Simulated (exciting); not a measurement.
# Electron–core-hole interaction in the Sn L₃ spectrum of SnS

Wanted: the near-edge spectrum and the bound core excitons at the Sn L₃ edge of SnS.

Calculated with exciting sodium; X-ray absorption, core-level Bethe-Salpeter equation, exchange and statically screened direct term, Tamm-Dancoff, all-electron LAPW+lo LDA.

Report form: the programs' logs are mostly left out.

**1. Starting point**

Symmetry: Fm-3m, No. 225, cubic system. Conventional cell: a = 5.800 Å, b = 5.800 Å, c = 5.800 Å, α = 90.00°, β = 90.00°, γ = 90.00°. Sn has 6 S at 2.90 Å nearest. Nearest to S lie 6 Sn at 2.90 Å. Farther neighbours and most contacts between anions are not listed.

Coordinates:

```cif
data_structure
_symmetry_space_group_name_H-M 'Fm-3m'
_symmetry_Int_Tables_number 225
_cell_length_a 5.8000
_cell_length_b 5.8000
_cell_length_c 5.8000
_cell_angle_alpha 90.000
_cell_angle_beta 90.000
_cell_angle_gamma 90.000
_cell_volume 195.11
loop_
_atom_site_label
_atom_site_type_symbol
_atom_site_symmetry_multiplicity
_atom_site_Wyckoff_symbol
_atom_site_fract_x
_atom_site_fract_y
_atom_site_fract_z
_atom_site_occupancy
Sn1 Sn 4 b 0.50000 0.00000 0.00000 1
S1 S 4 a 0.00000 0.00000 0.00000 1
```

Differences between curves are given as r.m.s. difference over r.m.s. height.

**2. Ground state**

The species files are the program's own, with muffin-tin radii set in the input.

Contents of input.xml:

```
<input>
  <title>SnS</title>
  <structure speciespath="." autormt="false" epslat="1.0e-5">
    <crystal>
      <basevect>0.0000000000 5.4802057604 5.4802057604</basevect>
      <basevect>5.4802057604 0.0000000000 5.4802057604</basevect>
      <basevect>5.4802057604 5.4802057604 0.0000000000</basevect>
    </crystal>
    <species speciesfile="Sn.xml" rmt="2.300">
      <atom coord="0.5000000000 0.5000000000 0.5000000000"/>
    </species>
    <species speciesfile="S.xml" rmt="2.300">
      <atom coord="0.0000000000 0.0000000000 0.0000000000"/>
    </species>
  </structure>
  <groundstate do="fromscratch" xctype="LDA_PW" ngridk="4 4 4" rgkmax="7" gmaxvr="14" nempty="8" swidth="0.001" maxscl="100" epsengy="1e-5"/>
</input>
```

Launch:

```bash
$ OMP_NUM_THREADS=1 mpirun -n 2 exciting
```

The job ended after 28 s (2 MPI ranks of Intel Xeon at 2.50GHz (Skylake/Cascade Lake), shared host).

The warnings file holds hints only, no warning.

The mesh shows a gap of 0.64 eV. Core levels (Dirac, from the valence top):

```tsv
atom	level	energy (eV)
Sn	2s1/2	-4367.6
Sn	2p1/2	-4081.7
Sn	2p3/2	-3851.3
Sn	3s1/2	-838.8
Sn	3p1/2	-722.4
Sn	3p3/2	-680.4
Sn	3d3/2	-474.0
Sn	3d5/2	-465.3
Sn	4s1/2	-129.1
```

**3. A richer basis for the empty states**

Each species file gets more local orbitals, built from u and its energy derivative at 0.15 Ha and u at 0.9 Ha.

input.xml is that of step 2.

Contents of SPECIES.xml, added lines:

```
<lo l="L">  <!-- L = 0, 1, 2 -->
  <wf matchingOrder="0" trialEnergy="0.1500" searchE="false"/>
  <wf matchingOrder="1" trialEnergy="0.1500" searchE="false"/>
  <wf matchingOrder="0" trialEnergy="0.9000" searchE="false"/>
</lo>
```

Launch:

```bash
$ OMP_NUM_THREADS=1 mpirun -n 2 exciting
```

Elapsed: 26 s, on 2 MPI ranks.

Against the first ground state the total energy moves by -4 meV an atom and the gap by 0.01 eV.

**4. Screening, kernels and BSE for Sn atom 1**

The absorber has 6 S at 2.90 Å (octahedral, site symmetry m-3m).

input.xml, as its differences from that of step 3:

```diff
@@ -15,3 +15,19 @@
   </structure>
-  <groundstate do="fromscratch" xctype="LDA_PW" ngridk="4 4 4" rgkmax="7" gmaxvr="14" nempty="8" swidth="0.001" maxscl="100" epsengy="1e-5"/>
+  <groundstate do="skip" xctype="LDA_PW" ngridk="4 4 4" rgkmax="7" gmaxvr="14" nempty="8" swidth="0.001" maxscl="100" epsengy="1e-5"/>
+  <xs xstype="BSE" ngridk="4 4 4" ngridq="4 4 4" vkloff="0.097 0.273 0.493" rgkmax="7" nempty="23" gqmax="3" lmaxapwwf="5" lmaxemat="3" broad="0.05071" tevout="true">
+    <energywindow intv="141.117 142.734" points="439"/>
+    <screening screentype="full" nempty="41"/>
+    <BSE xas="true" xasspecies="1" xasatom="1" xasedge="L3" bsetype="singlet" nstlxas="1 19"/>
+    <qpointset>
+      <qpoint>0 0 0</qpoint>
+    </qpointset>
+    <plan>
+      <doonly task="xsgeneigvec"/>
+      <doonly task="writepmatxs"/>
+      <doonly task="scrgeneigvec"/>
+      <doonly task="scrwritepmat"/>
+      <doonly task="screen"/>
+      <doonly task="scrcoulint"/>
+    </plan>
+  </xs>
 </input>
```

Contents of input.xml for the exchange start (cutoff and plan only):

```
  gqmax="2"
  <plan>
    <doonly task="exccoulint"/>
  </plan>
```

Contents of input.xml for the last start (plan only):

```
  <plan>
    <doonly task="bse"/>
  </plan>
```

Launch:

```bash
$ OMP_NUM_THREADS=1 mpirun -n 2 exciting
$ OMP_NUM_THREADS=1 mpirun -n 2 exciting
$ OMP_NUM_THREADS=2 exciting
```

Run time: 34 min. Hardware: 2 MPI ranks.

Wall time by task: xsgeneigvec 7.1 s, writepmatxs 20 s, scrgeneigvec 4.6 s, scrwritepmat 4.2 s, screen 3.1 min, scrcoulint 11 min, exccoulint 15 min, bse 3.3 min.

The Sn L₃ spectrum of Sn atom 1 (energy from the Kohn–Sham onset, core level to the lowest empty state found on the meshes used, 3851.91 eV; the shifted mesh sets it, since it comes nearer the band minimum than the ground-state mesh; Im ε scaled to the maximum of the singlet run; cut below the end of the band set):

```tsv
E (eV)	Im ε
-7.0	0.03
-6.5	0.03
-6.0	0.03
-5.5	0.03
-5.0	0.04
-4.5	0.04
-4.0	0.04
-3.5	0.05
-3.0	0.05
-2.5	0.06
-2.0	0.07
-1.5	0.08
-1.0	0.09
-0.5	0.11
0.0	0.13
0.5	0.16
1.0	0.19
1.5	0.24
2.0	0.29
2.5	0.34
3.0	0.37
3.5	0.39
4.0	0.42
4.5	0.46
5.0	0.52
5.5	0.57
6.0	0.61
6.5	0.65
7.0	0.69
7.5	0.74
8.0	0.80
8.5	0.86
9.0	0.90
9.5	0.92
10.0	0.92
10.5	0.92
11.0	0.91
11.5	0.91
12.0	0.92
12.5	0.96
13.0	0.99
13.5	1.00
14.0	0.97
14.5	0.92
15.0	0.87
15.5	0.85
16.0	0.85
16.5	0.88
17.0	0.91
17.5	0.93
18.0	0.93
18.5	0.91
```

Maxima (height): 10.0 eV (0.92), 13.3 eV (1.00) and 17.7 eV (0.93).

The Hamiltonian has 4864 rows. The lowest groups of eigenvalues and the brightest ones, on the scale above. Core spinors bring spin-forbidden partners, so dark means forbidden by spin or by symmetry, and the shifted mesh splits states that symmetry would keep together:

```tsv
energy (eV)	states within 10 meV	relative strength
-0.234	4	0.0035
-0.151	4	0.019
-0.078	4	0.0029
0.006	4	0.0014
0.083	4	0.014
0.104	4	0.014
1.528	4	0.050
7.903	8	0.44
8.586	4	1.00
9.558	4	0.61
10.108	8	0.46
12.996	4	0.50
13.019	8	0.67
13.964	8	0.46
```

**5. Independent particles**

input.xml, as its differences from that of step 4:

```diff
@@ -19,3 +19,3 @@
     <screening screentype="full" nempty="41"/>
-    <BSE xas="true" xasspecies="1" xasatom="1" xasedge="L3" bsetype="singlet" nstlxas="1 19"/>
+    <BSE xas="true" xasspecies="1" xasatom="1" xasedge="L3" bsetype="IP" nstlxas="1 19"/>
     <qpointset>
@@ -24,8 +24,3 @@
     <plan>
-      <doonly task="xsgeneigvec"/>
-      <doonly task="writepmatxs"/>
-      <doonly task="scrgeneigvec"/>
-      <doonly task="scrwritepmat"/>
-      <doonly task="screen"/>
-      <doonly task="scrcoulint"/>
+      <doonly task="bse"/>
     </plan>
```

Launch:

```bash
$ OMP_NUM_THREADS=2 exciting
```

The job ended after 3 s (2 threads).

Maxima (height): 14.0 eV (0.97); the curve is highest at the end of the window. Against the singlet run the r.m.s. difference is 19 %. The highest maximum lies at 14.0 eV (0.97), against 13.3 eV (1.00).

**6. Exchange alone**

input.xml, as its differences from that of step 5:

```diff
@@ -19,3 +19,3 @@
     <screening screentype="full" nempty="41"/>
-    <BSE xas="true" xasspecies="1" xasatom="1" xasedge="L3" bsetype="IP" nstlxas="1 19"/>
+    <BSE xas="true" xasspecies="1" xasatom="1" xasedge="L3" bsetype="RPA" nstlxas="1 19"/>
     <qpointset>
```

Launch:

```bash
$ OMP_NUM_THREADS=2 exciting
```

Elapsed: 3.4 min, on 2 threads.

Maxima (height): 14.0 eV (0.97); the curve is highest at the end of the window. The spectrum is that of the independent-particle run within 1 %.

**7. Direct term alone**

input.xml, as its differences from that of step 6:

```diff
@@ -19,3 +19,3 @@
     <screening screentype="full" nempty="41"/>
-    <BSE xas="true" xasspecies="1" xasatom="1" xasedge="L3" bsetype="RPA" nstlxas="1 19"/>
+    <BSE xas="true" xasspecies="1" xasatom="1" xasedge="L3" bsetype="triplet" nstlxas="1 19"/>
     <qpointset>
```

Launch:

```bash
$ OMP_NUM_THREADS=2 exciting
```

It took 3.4 min on 2 threads.

Maxima (height): 10.0 eV (0.92), 13.3 eV (1.00) and 17.7 eV (0.93). The spectrum is that of the singlet run within 1 %.

**8. The levels of theory side by side**

```tsv
level	curve passes 0.15 (eV)	highest maximum (eV)	its height
IP	1.5	14.0	0.97
RPA	1.5	14.0	0.97
direct only	0.4	13.3	1.00
singlet	0.4	13.3	1.00
```

```tsv
E (eV)	IP	RPA	direct only	singlet
-7.0	0.02	0.02	0.03	0.03
-6.0	0.02	0.02	0.03	0.03
-5.0	0.03	0.03	0.04	0.04
-4.0	0.03	0.03	0.04	0.04
-3.0	0.04	0.04	0.05	0.05
-2.0	0.05	0.05	0.07	0.07
-1.0	0.06	0.06	0.09	0.09
0.0	0.09	0.09	0.13	0.13
1.0	0.13	0.13	0.19	0.19
2.0	0.19	0.19	0.29	0.29
3.0	0.25	0.25	0.37	0.37
4.0	0.28	0.28	0.42	0.42
5.0	0.34	0.34	0.52	0.52
6.0	0.43	0.43	0.61	0.61
7.0	0.50	0.50	0.69	0.69
8.0	0.58	0.58	0.80	0.80
9.0	0.66	0.66	0.90	0.90
10.0	0.72	0.72	0.92	0.92
11.0	0.77	0.77	0.91	0.91
12.0	0.81	0.81	0.92	0.92
13.0	0.91	0.91	0.99	0.99
14.0	0.97	0.97	0.97	0.97
15.0	0.93	0.93	0.87	0.87
16.0	0.90	0.90	0.85	0.85
17.0	0.98	0.98	0.91	0.91
18.0	1.07	1.07	0.93	0.93
```

**9. Results**

| Quantity | Value |
| --- | --- |
| absorber and edge | Sn L₃, atom 1 |
| surroundings | 6 S at 2.90 Å (octahedral, site symmetry m-3m) |
| first bright state | 1.53 eV from the Kohn–Sham onset, on this mesh |
| highest maximum | 13.3 eV |
| cost of the BSE run | 34 min on 2 MPI ranks of Intel Xeon at 2.50GHz (Skylake/Cascade Lake), shared host; the last task ran on as many threads |

What this shows: Is a core exciton bound? No bright one: the first bright state (over 5 % of the brightest) lies at 1.53 eV from the Kohn–Sham onset; weaker or dark states reach down to -0.23 eV. Exchange alone changes the independent-particle spectrum by 0.0 % r.m.s. Leaving exchange out of the full kernel changes the spectrum by 0.0 % r.m.s. Binding energies aren't converged on 64 k points, and fine structure above the first lines is partly noise of the mesh. The kernel cutoff is low for a compact core orbital, so the effect of exchange is a lower bound. The zero comes from the shifted mesh, which comes near the band minimum without meeting it. The conduction states carry no spin here, so the exchange coupling to the spinor core hole is only partly held. This core level is treated alone, with no coupling to its spin–orbit partner. The Kohn–Sham onset, 3852 eV, is no photon energy (tabulated edge of the element: 3929 eV): the scale needs a rigid shift. No quasiparticle correction widens the gap or stretches the bands. Vibrations and energy-dependent lifetimes are left out. The structure is a published determination, not relaxed.

[Logs are printed without paths, hosts, clocks, repeated set-up lines and the standing remarks that a program may print on its own settings, such as how far it seeks lower states.]

[Hosts, paths, dates, database ids (printed as entryN), source tags and the programs' standing remarks are cut or masked in the printed files.]
